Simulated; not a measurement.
Planning a GW calculation on Si2N2O (Sinoite).

The structure is orthorhombic, space group Cmc2_1 (No. 36). The conventional cell has a = 8.869 Å, b = 5.493 Å, c = 4.849 Å, α = 90.00°, β = 90.00°, γ = 90.00°. Nearest to Si lie 1 O at 1.62 Å and 3 N at 1.72 Å. Nearest to N lie 3 Si at 1.72 Å. Nearest to O lie 2 Si at 1.62 Å. Farther neighbours and most contacts between anions are not listed.

```cif
data_structure
_symmetry_space_group_name_H-M 'P 1'
_symmetry_Int_Tables_number 1
_cell_length_a 5.2161
_cell_length_b 5.2161
_cell_length_c 4.8490
_cell_angle_alpha 90.000
_cell_angle_beta 90.000
_cell_angle_gamma 63.544
_cell_volume 118.12
loop_
_atom_site_label
_atom_site_type_symbol
_atom_site_fract_x
_atom_site_fract_y
_atom_site_fract_z
_atom_site_occupancy
Si1 Si 0.02686 0.32739 0.27561 1
Si2 Si 0.97314 0.67261 0.77561 1
Si3 Si 0.67261 0.97314 0.27561 1
Si4 Si 0.32739 0.02686 0.77561 1
N5 N 0.09596 0.34300 0.61977 1
N6 N 0.90404 0.65700 0.11977 1
N7 N 0.65700 0.90404 0.61977 1
N8 N 0.34300 0.09596 0.11977 1
O9 O 0.79221 0.20779 0.22523 1
O10 O 0.20779 0.79221 0.72523 1
```

Geometry: measured cell, ions relaxed with LDA. The runs that relaxed it are not among those shown.

Runs so far (start LDA, PAW set soft_1 files, 4×4×4 mesh). Times are wall times on 1 × NVIDIA H100 80GB HBM3 (shared by 6 runs) with 3 threads of AMD EPYC 7R13 (Zen 3), shared host, good to a factor of about two.

```csv
bands summed,cutoff (eV),gap on the mesh (eV),time
130,54,6.601,17 s
325,108,6.892,50 s
```

What should the next rung give, with 671 bands and screening to 180 eV, and where is the limit?

The error falls about as one over the bands when the cutoff rises with them. A line through the two highest rungs given predicts 6.992 eV; the run gave 7.050 eV, a miss of 0.058 eV, so the law fails here: the steps don't follow it yet. The two highest rungs put the limit near 7.199 eV, the pair below near 7.086 eV; neither can be trusted until a further rung is run.

Gaps are over the mesh's points; an edge off the mesh would be missed. Limits: not at the basis limit.

[Paths, hosts, dates, memory and timing lines, banners, echoed tables and standing remarks are left out of the program output.]

[Logs are printed without paths, hosts, clocks, repeated set-up lines and the standing remarks that a program may print on its own settings, such as how far it seeks lower states.]

[Runs of the session that timed out or met a known fault of the program may be left out.]

[Cells called generated may have been cut or substituted from an entry of the Crystallography Open Database or the Materials Project.]

[Hosts, paths, dates, database ids (printed as entryN), source tags and the programs' standing remarks are cut or masked in the printed files.]
